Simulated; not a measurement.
# SrTe (Pm-3m): converging a phonon calculation, part 3 of 4

Wanted: convergence of the phonons of SrTe (Pm-3m) against cost.

DFT LDA, scalar-relativistic, plane waves, PAW.

So far, highest frequency on the path or at a solved wavevector (cm⁻¹): 153 in steps 3, 4 and 9. The relaxed cell has a = 3.965 Å (conventional setting).

In doubt: the program warns that the response may not be converged on this k-mesh (steps 9, 10, 14), which bears on dielectric and field responses.

## 10. Another k mesh, q mesh 2×2×2

The k mesh is changed to 12×12×12 on a small fixed q mesh, to find the coarsest that serves.

File input.yaml:

```yaml
crystal:
  lattice:
    - [3.9650091002, 0.0, 0.0]
    - [0.0, 3.9650091002, 0.0]
    - [0.0, 0.0, 3.9650091002]
  atoms:
    - { symbol: Sr, position: [0.0, 0.0, 0.0] }
    - { symbol: Te, position: [0.5, 0.5, 0.5] }
kpoints:
  mp_grid: { grid: [12, 12, 12] }
hamiltonian:
  xc: lda
scf:
  occupations: { method: gaussian, width: 0.01 }
output:
  eigenvalues: true
phonons:
  method: dfpt
  qmesh: [2, 2, 2]
  temperatures: { t_max: 1000, t_step: 50 }
  qpath:
    path:
      - [[0.0, 0.0, 0.0], [0.0, 0.5, 0.0], [0.5, 0.5, 0.0], [0.0, 0.0, 0.0], [0.5, 0.5, 0.5], [0.0, 0.5, 0.0]]
      - [[0.5, 0.5, 0.5], [0.5, 0.5, 0.0]]
    npoints: 10
```

Command:

```sh
> dft run input.yaml --threads 4 --pin off --max-ram 7168MiB --backend cpu --events-out ev --progress --plain --runs-dir out
```

Numbers of over 12 decimals in the logs are rounded to 6 here.

Output:

```text
[...]
Crystal: 2 atoms, lattice volume = 62.335 Å³
Basis set: ecut = 420 eV, 1213 PW (Γ), exchange–correlation on 54×54×54 points (8 copies of the dense FFT grid, shifted against one another)
Bands: 17, of which v1, the nominal top of the filled ones, is band 13 counted from 1 (12 counted from 0)
Symmetry: 48 space group operations
k-points: 84 of 1728
[...]
optical modes at Γ + LO–TO along q̂ = [0.0000, 1.0000, 0.0000]:
      ω (cm⁻¹)  modes    IR ((D/Å)²/amu)
         83.95      2             7.4197
        146.95      1             3.7099
  optical modes at Γ + LO–TO along q̂ = [0.0000, 0.0000, 1.0000]:
      ω (cm⁻¹)  modes    IR ((D/Å)²/amu)
         83.95      2             7.4197
        146.95      1             3.7099
--- Phonons (arbitrary-q DFPT): 4 irreducible q on the 2×2×2 mesh ---
[...]
interpolated dispersion: 63 rows × 6 modes
[...]
[key lines of the parts left out:]
SCF converged after 9 iterations
Free energy (F): -10274.662936 eV
Fermi energy:    9.729245 eV
```

Wall time 2.4 min (4 threads of Arm Neoverse V1, shared host); peak memory 1.6 GiB.

The highest optical mode at the zone centre (no LO-TO term) is 84.0 cm⁻¹, +0.0 cm⁻¹ against the base run.

## 11. Another k mesh, k-mesh 18×18×18, q mesh 2×2×2

The k mesh is changed to 18×18×18 on a small fixed q mesh, to find the coarsest that serves.

Changes to input.yaml since step 10:

```diff
@@ -9,3 +9,3 @@
 kpoints:
-  mp_grid: { grid: [12, 12, 12] }
+  mp_grid: { grid: [18, 18, 18] }
 hamiltonian:
```

Output:

```text
[...]
Crystal: 2 atoms, lattice volume = 62.335 Å³
Basis set: ecut = 420 eV, 1213 PW (Γ), exchange–correlation on 54×54×54 points (8 copies of the dense FFT grid, shifted against one another)
Bands: 17, of which v1, the nominal top of the filled ones, is band 13 counted from 1 (12 counted from 0)
Symmetry: 48 space group operations
k-points: 220 of 5832
[...]
optical modes at Γ + LO–TO along q̂ = [0.0000, 1.0000, 0.0000]:
      ω (cm⁻¹)  modes    IR ((D/Å)²/amu)
         84.06      2             7.4080
        146.83      1             3.7040
  optical modes at Γ + LO–TO along q̂ = [0.0000, 0.0000, 1.0000]:
      ω (cm⁻¹)  modes    IR ((D/Å)²/amu)
         84.06      2             7.4080
        146.83      1             3.7040
--- Phonons (arbitrary-q DFPT): 4 irreducible q on the 2×2×2 mesh ---
[...]
interpolated dispersion: 63 rows × 6 modes
[...]
[key lines of the parts left out:]
SCF converged after 9 iterations
Free energy (F): -10274.663099 eV
Fermi energy:    9.729120 eV
```

The job ended after 5 min (4 threads; peak memory 2.5 GiB; 20 min of CPU time).

Frequencies (cm⁻¹) solved at each irreducible wavevector; negative means imaginary. Frequencies by wavevector, by row:

```csv
q in reciprocal lattice units,star,mode 1,mode 2,mode 3,mode 4,mode 5,mode 6
0 0 0,1,0,0,0,84.1,84.1,84.1
0 0 -0.5,3,48.4,48.4,51.1,51.1,113.6,152.8
0 -0.5 -0.5,3,-56.6,41.5,81.8,81.8,116.5,116.5
-0.5 -0.5 -0.5,1,89.3,89.3,89.3,107.3,107.3,107.3
```

The highest optical mode at the zone centre (no LO-TO term) is 84.1 cm⁻¹, +0.1 cm⁻¹ against the base run.

## 12. The series together

Times are for 4 threads of Arm Neoverse V1, shared host. The runs compared:

```csv
no.,k-mesh,lowest mode on the q mesh (acoustic modes at Γ apart) (cm⁻¹),highest frequency on the path or at a solved wavevector (cm⁻¹),time,memory (GiB)
1,8×8×8,-68.14,153,94 s,1.6
2,12×12×12,-58.46,152.8,2.4 min,1.6
3,18×18×18,-56.56,152.8,5 min,2.5
```

The runs together. The phonon density of states by wavenumber; read off at these points; values in 1/cm⁻¹/cell:

```csv
wavenumber (cm⁻¹),8×8×8,12×12×12,18×18×18
-60.0,0.00308,-,-
-50.0,0.00464,0.00305,0.00267
-40.0,0.00481,0.00431,0.00402
-30.0,0.00465,0.00387,0.00373
-20.0,0.00362,0.00371,0.00336
-10.0,0.00377,0.00330,0.00329
0.0,0.00421,0.00374,0.00364
10.0,0.00738,0.00604,0.00604
20.0,0.0168,0.0166,0.0169
30.0,0.0204,0.0217,0.0218
40.0,0.0252,0.0268,0.0270
50.0,0.0456,0.0451,0.0453
60.0,0.0508,0.0516,0.0523
70.0,0.0646,0.0664,0.0665
80.0,0.102,0.0990,0.0986
90.0,0.0614,0.0647,0.0650
100.0,0.0369,0.0357,0.0355
107.0,0.0826,0.0835,0.0838
110.0,0.0708,0.0717,0.0720
120.0,0.0266,0.0275,0.0277
130.0,0.0193,0.0194,0.0195
140.0,0.0182,0.0182,0.0182
150.0,0.00946,0.00965,0.00951
```

The runs together, line Sr. Table of partial phonon density of states, Sr by wavenumber; read off at these points; values in 1/cm⁻¹/cell:

```csv
wavenumber (cm⁻¹),8×8×8,12×12×12,18×18×18
-60.0,0,0,0
-55.0,1.0e-5,0,0
-50.0,2.6e-5,6.2e-6,3.8e-7
-45.0,5.8e-5,1.3e-5,1.0e-5
-40.0,6.2e-5,4.0e-5,3.4e-5
-35.0,1.4e-4,9.2e-5,6.0e-5
-30.0,2.8e-4,7.9e-5,8.3e-5
-25.0,3.3e-4,2.0e-4,2.0e-4
-20.0,1.6e-4,2.5e-4,2.5e-4
-15.0,2.4e-4,2.3e-4,2.3e-4
-10.0,8.6e-4,4.1e-4,1.8e-4
-5.0,1.2e-4,6.6e-5,3.8e-4
0.0,8.1e-5,1.3e-4,1.3e-4
5.0,6.0e-4,4.2e-4,4.1e-4
10.0,0.00142,0.00185,0.00147
15.0,0.00332,0.00226,0.00262
20.0,0.00414,0.00464,0.00420
25.0,0.00578,0.00674,0.00705
30.0,0.00441,0.00503,0.00510
35.0,0.00670,0.00619,0.00610
40.0,0.00775,0.00818,0.00817
45.0,0.0177,0.0158,0.0154
50.0,0.0242,0.0249,0.0249
55.0,0.0242,0.0234,0.0235
60.0,0.0308,0.0308,0.0306
65.0,0.0273,0.0277,0.0279
70.0,0.0313,0.0296,0.0291
72.2,0.0408,0.0387,0.0392
75.0,0.0329,0.0351,0.0355
80.0,0.0420,0.0402,0.0396
81.4,0.0489,0.0479,0.0478
83.0,0.0476,0.0488,0.0488
85.0,0.0390,0.0404,0.0409
90.0,0.0230,0.0239,0.0243
95.0,0.0198,0.0202,0.0202
100.0,0.0187,0.0182,0.0181
105.0,0.0328,0.0318,0.0316
110.0,0.0461,0.0455,0.0455
115.0,0.0400,0.0406,0.0409
120.0,0.0246,0.0256,0.0257
125.0,0.0181,0.0183,0.0184
130.0,0.0166,0.0166,0.0167
135.0,0.0152,0.0152,0.0152
140.0,0.0136,0.0138,0.0137
145.0,0.0140,0.0139,0.0139
150.0,0.00884,0.00893,0.00883
155.0,0.00102,0.00110,0.00110
160.0,0,6.7e-7,1.2e-6
```

## 13. Another cutoff, cutoff 170 eV, q mesh 2×2×2

The cutoff is set to 170 eV on a small fixed q mesh.

Changes to input.yaml since step 11:

```diff
@@ -9,3 +9,3 @@
 kpoints:
-  mp_grid: { grid: [18, 18, 18] }
+  mp_grid: { grid: [12, 12, 12] }
 hamiltonian:
@@ -25 +25,3 @@
     npoints: 10
+basis:
+  ecutwfc: 170
```

Output:

```text
Warning: basis.ecutwfc = 170 eV is below the records' recommended 420 eV, and the density's cutoff is lower with it unless basis.ecutrho_ratio is high enough to keep the records' density cutoff: compare with a run at a higher cutoff
[...]
Crystal: 2 atoms, lattice volume = 62.335 Å³
Basis set: ecut = 170 eV, 305 PW (Γ), exchange–correlation on 36×36×36 points (8 copies of the dense FFT grid, shifted against one another)
Bands: 17, of which v1, the nominal top of the filled ones, is band 13 counted from 1 (12 counted from 0)
Symmetry: 48 space group operations
k-points: 84 of 1728
[...]
SCF iter   1: F=—  HF=-10252.600753 eV  |F-HF|=—  |Δ(HF+E_count)|=         —  Δρ=9.06e-2  dr2=2.65e0  ethr=1.77e-3  ⟨swp⟩=5.8  Hψ=8087  notcnv=0
[...]
SCF iter   9: F=-10249.549991 eV  HF=-10249.549991 eV  |F-HF|=1.82e-12  |Δ(HF+E_count)|=  7.28e-12  Δρ=1.29e-8  dr2=7.29e-14  ethr=1.00e-12  ⟨swp⟩=4.9  Hψ=5222  notcnv=0
the search or the solves at the SCF's close seem to have found levels that the self-consistency loop had missed (the run counts 1). By its estimate they hold under 1e-12 electrons; where the run keeps them, the occupations were computed again with them
SCF 1 converged in 9 iterations: F = -10249.549991 eV  dr2 = 7.29e-14
[...]
SCF iter   7: F=-10249.549991 eV  HF=-10249.549991 eV  |F-HF|=0.00e0  |Δ(HF+E_count)|=  9.09e-12  Δρ=1.02e-7  dr2=3.82e-12  ethr=1.00e-12  ⟨swp⟩=2.0  Hψ=2856  notcnv=0
SCF 2 converged in 7 iterations: F = -10249.549991 eV  dr2 = 3.82e-12
k-points: 196 of 1728 (irreducible under 8 space group operations, time reversal used)
[...]
SCF iter   3: F=-10249.549991 eV  HF=-10249.549991 eV  |F-HF|=3.64e-12  |Δ(HF+E_count)|=  3.64e-12  Δρ=7.41e-8  dr2=4.18e-12  ethr=1.00e-12  ⟨swp⟩=1.0  Hψ=7448  notcnv=0
SCF 3 converged in 3 iterations: F = -10249.549991 eV  dr2 = 4.18e-12
[...]
k-points: 405 of 4096 (irreducible under 8 space group operations, time reversal used)
[...]
SCF iter   5: F=-10249.462714 eV  HF=-10249.462714 eV  |F-HF|=3.64e-12  |Δ(HF+E_count)|=  4.18e-11  Δρ=1.01e-7  dr2=6.88e-12  ethr=1.00e-12  ⟨swp⟩=3.9  Hψ=20846  notcnv=0
SCF 4 converged in 5 iterations: F = -10249.462714 eV  dr2 = 6.88e-12
[...]
SCF converged after 9 iterations
Free energy (F): -10249.549991 eV
[...]
Internal energy: -10249.549991 eV  (E = F + TS)
E sigma→0 (E₀):  -10249.549991 eV
Fermi energy:    9.705115 eV
[...]
--- Band table (eV; the first three rows and the last of 84) ---
  k-point 0: bands = [... 9 lower, -2.4229, 8.7568, 8.7568, 8.7568, 10.4438, 10.4438, 11.2360, 14.6620]
  k-point 1: bands = [... 9 lower, -2.3786, 8.1607, 8.7381, 8.7381, 10.4728, 10.7114, 11.6650, 14.6587]
  k-point 2: bands = [... 9 lower, -2.2479, 7.2241, 8.6892, 8.6892, 10.5229, 11.1602, 12.6590, 14.7586]
  k-point 83: bands = [... 9 lower, -1.0060, 5.9299, 5.9299, 5.9299, 13.3233, 13.3233, 13.3233, 16.4934]
[...]
ASR residual: 4.500e-5 → 0.000e0 eV/Å²; symmetrization residual: 1.585e-5 eV/Å²
  ASR residual per site (eV/Å²): 4.50e-5 2.77e-5
  Γ frequencies (cm⁻¹): 0.00 0.00 0.00 105.41 105.41 105.41
[...]
ε∞ (high-frequency dielectric tensor):
        7.993981    -0.000000    -0.000000
        0.000000     7.993981     0.000000
       -0.000000     0.000000     7.993981
[...]
Born effective charges Z* (e; rows j = field, columns β = displacement):
    site 0:
         2.75213    0.00000    0.00000
        -0.00000    2.75213    0.00000
        -0.00000    0.00000    2.75213
    site 1:
        -2.75213   -0.00000   -0.00000
         0.00000   -2.75213    0.00000
         0.00000    0.00000   -2.75213
  Z* charge neutrality: 3.451e-5 e pre-enforcement
[...]
optical modes at Γ without the LO–TO term, one row a degenerate level:
      ω (cm⁻¹)  modes    IR ((D/Å)²/amu)
        105.41      3            10.0913
  optical modes at Γ + LO–TO along q̂ = [1.0000, 0.0000, 0.0000]:
      ω (cm⁻¹)  modes    IR ((D/Å)²/amu)
        105.41      2             6.7276
        159.72      1             3.3638
  optical modes at Γ + LO–TO along q̂ = [0.0000, 1.0000, 0.0000]:
      ω (cm⁻¹)  modes    IR ((D/Å)²/amu)
        105.41      2             6.7276
        159.72      1             3.3638
  optical modes at Γ + LO–TO along q̂ = [0.0000, 0.0000, 1.0000]:
      ω (cm⁻¹)  modes    IR ((D/Å)²/amu)
        105.41      2             6.7276
        159.72      1             3.3638
--- Phonons (arbitrary-q DFPT): 4 irreducible q on the 2×2×2 mesh ---
[...]
interpolated dispersion: 63 rows × 6 modes
[...]
```

Elapsed: 65 s, on 4 threads; peak memory 0.79 GiB.

The run finished; it serves as a test, and its numbers are not taken as the result.

## 14. Another cutoff, cutoff 230 eV, q mesh 2×2×2

The cutoff is set to 230 eV on a small fixed q mesh.

Changes to input.yaml since step 13:

```diff
@@ -26,2 +26,2 @@
 basis:
-  ecutwfc: 170
+  ecutwfc: 230
```

Output:

```text
[...]
Crystal: 2 atoms, lattice volume = 62.335 Å³
Basis set: ecut = 230 eV, 485 PW (Γ), exchange–correlation on 40×40×40 points (8 copies of the dense FFT grid, shifted against one another)
Bands: 17, of which v1, the nominal top of the filled ones, is band 13 counted from 1 (12 counted from 0)
Symmetry: 48 space group operations
k-points: 84 of 1728
[...]
SCF iter   1: F=—  HF=-10272.652004 eV  |F-HF|=—  |Δ(HF+E_count)|=         —  Δρ=1.75e-2  dr2=7.51e-2  ethr=1.77e-3  ⟨swp⟩=6.2  Hψ=7797  notcnv=0
[...]
SCF iter   9: F=-10272.547682 eV  HF=-10272.547682 eV  |F-HF|=5.46e-12  |Δ(HF+E_count)|=  5.46e-12  Δρ=1.16e-8  dr2=9.35e-14  ethr=1.00e-12  ⟨swp⟩=5.3  Hψ=5458  notcnv=0
SCF 1 converged in 9 iterations: F = -10272.547682 eV  dr2 = 9.35e-14
[...]
SCF iter   8: F=-10272.547682 eV  HF=-10272.547682 eV  |F-HF|=3.64e-12  |Δ(HF+E_count)|=  7.28e-12  Δρ=7.34e-8  dr2=1.46e-12  ethr=1.00e-12  ⟨swp⟩=2.0  Hψ=2856  notcnv=0
SCF 2 converged in 8 iterations: F = -10272.547682 eV  dr2 = 1.46e-12
k-points: 196 of 1728 (irreducible under 8 space group operations, time reversal used)
[...]
SCF iter   6: F=-10272.547682 eV  HF=-10272.547682 eV  |F-HF|=7.64e-11  |Δ(HF+E_count)|=  8.73e-11  Δρ=3.96e-7  dr2=4.48e-11  ethr=1.00e-12  ⟨swp⟩=2.0  Hψ=6664  notcnv=0
SCF 3 converged in 6 iterations: F = -10272.547682 eV  dr2 = 4.48e-11
[...]
k-points: 405 of 4096 (irreducible under 8 space group operations, time reversal used)
[...]
SCF iter   6: F=-10272.548829 eV  HF=-10272.548829 eV  |F-HF|=2.73e-11  |Δ(HF+E_count)|=  1.02e-10  Δρ=2.03e-7  dr2=1.33e-11  ethr=1.00e-12  ⟨swp⟩=5.6  Hψ=25316  notcnv=0
SCF 4 converged in 6 iterations: F = -10272.548829 eV  dr2 = 1.33e-11
[...]
SCF converged after 9 iterations
Free energy (F): -10272.547682 eV
[...]
Internal energy: -10272.547682 eV  (E = F + TS)
E sigma→0 (E₀):  -10272.547682 eV
Fermi energy:    9.730356 eV
[...]
--- Band table (eV; the first three rows and the last of 84) ---
  k-point 0: bands = [... 9 lower, -1.9885, 8.8526, 8.8526, 8.8526, 10.2148, 10.2148, 11.5062, 14.4144]
  k-point 1: bands = [... 9 lower, -1.9385, 8.2597, 8.8341, 8.8341, 10.2662, 10.5716, 11.9207, 14.4374]
  k-point 2: bands = [... 9 lower, -1.7999, 7.2723, 8.7697, 8.7697, 10.4033, 11.1074, 12.8422, 14.5028]
  k-point 83: bands = [... 9 lower, -0.4026, 5.9449, 5.9449, 5.9449, 13.0752, 13.0752, 13.0752, 16.2325]
[...]
ASR residual: 1.009e-5 → 0.000e0 eV/Å²; symmetrization residual: 2.184e-5 eV/Å²
  ASR residual per site (eV/Å²): 5.84e-6 1.01e-5
  Γ frequencies (cm⁻¹): 0.00 0.00 0.00 78.42 78.42 78.42
[...]
ε∞ (high-frequency dielectric tensor):
        8.653776    -0.000000    -0.000000
        0.000000     8.653776     0.000000
        0.000000     0.000000     8.653776
[...]
Born effective charges Z* (e; rows j = field, columns β = displacement):
    site 0:
         2.89161    0.00000    0.00000
         0.00000    2.89161    0.00000
        -0.00000    0.00000    2.89161
    site 1:
        -2.89161   -0.00000   -0.00000
         0.00000   -2.89161    0.00000
         0.00000    0.00000   -2.89161
  Z* charge neutrality: 2.221e-5 e pre-enforcement
[...]
optical modes at Γ without the LO–TO term, one row a degenerate level:
      ω (cm⁻¹)  modes    IR ((D/Å)²/amu)
         78.42      3            11.1402
  optical modes at Γ + LO–TO along q̂ = [1.0000, 0.0000, 0.0000]:
      ω (cm⁻¹)  modes    IR ((D/Å)²/amu)
         78.42      2             7.4268
        144.33      1             3.7134
  optical modes at Γ + LO–TO along q̂ = [0.0000, 1.0000, 0.0000]:
      ω (cm⁻¹)  modes    IR ((D/Å)²/amu)
         78.42      2             7.4268
        144.33      1             3.7134
  optical modes at Γ + LO–TO along q̂ = [0.0000, 0.0000, 1.0000]:
      ω (cm⁻¹)  modes    IR ((D/Å)²/amu)
         78.42      2             7.4268
        144.33      1             3.7134
--- Phonons (arbitrary-q DFPT): 4 irreducible q on the 2×2×2 mesh ---
[...]
interpolated dispersion: 63 rows × 6 modes
[...]
```

It took 65 s on 4 threads; peak memory 0.89 GiB; 4.1 min of CPU time.

The run finished; it serves as a test, and its numbers are not taken as the result.

(Part 3 of 4 ends here.)

[Logs are printed without paths, hosts, clocks, repeated set-up lines and the standing remarks that a program may print on its own settings, such as how far it seeks lower states.]

[Hosts, paths, dates, database ids (printed as entryN), source tags and the programs' standing remarks are cut or masked in the printed files.]
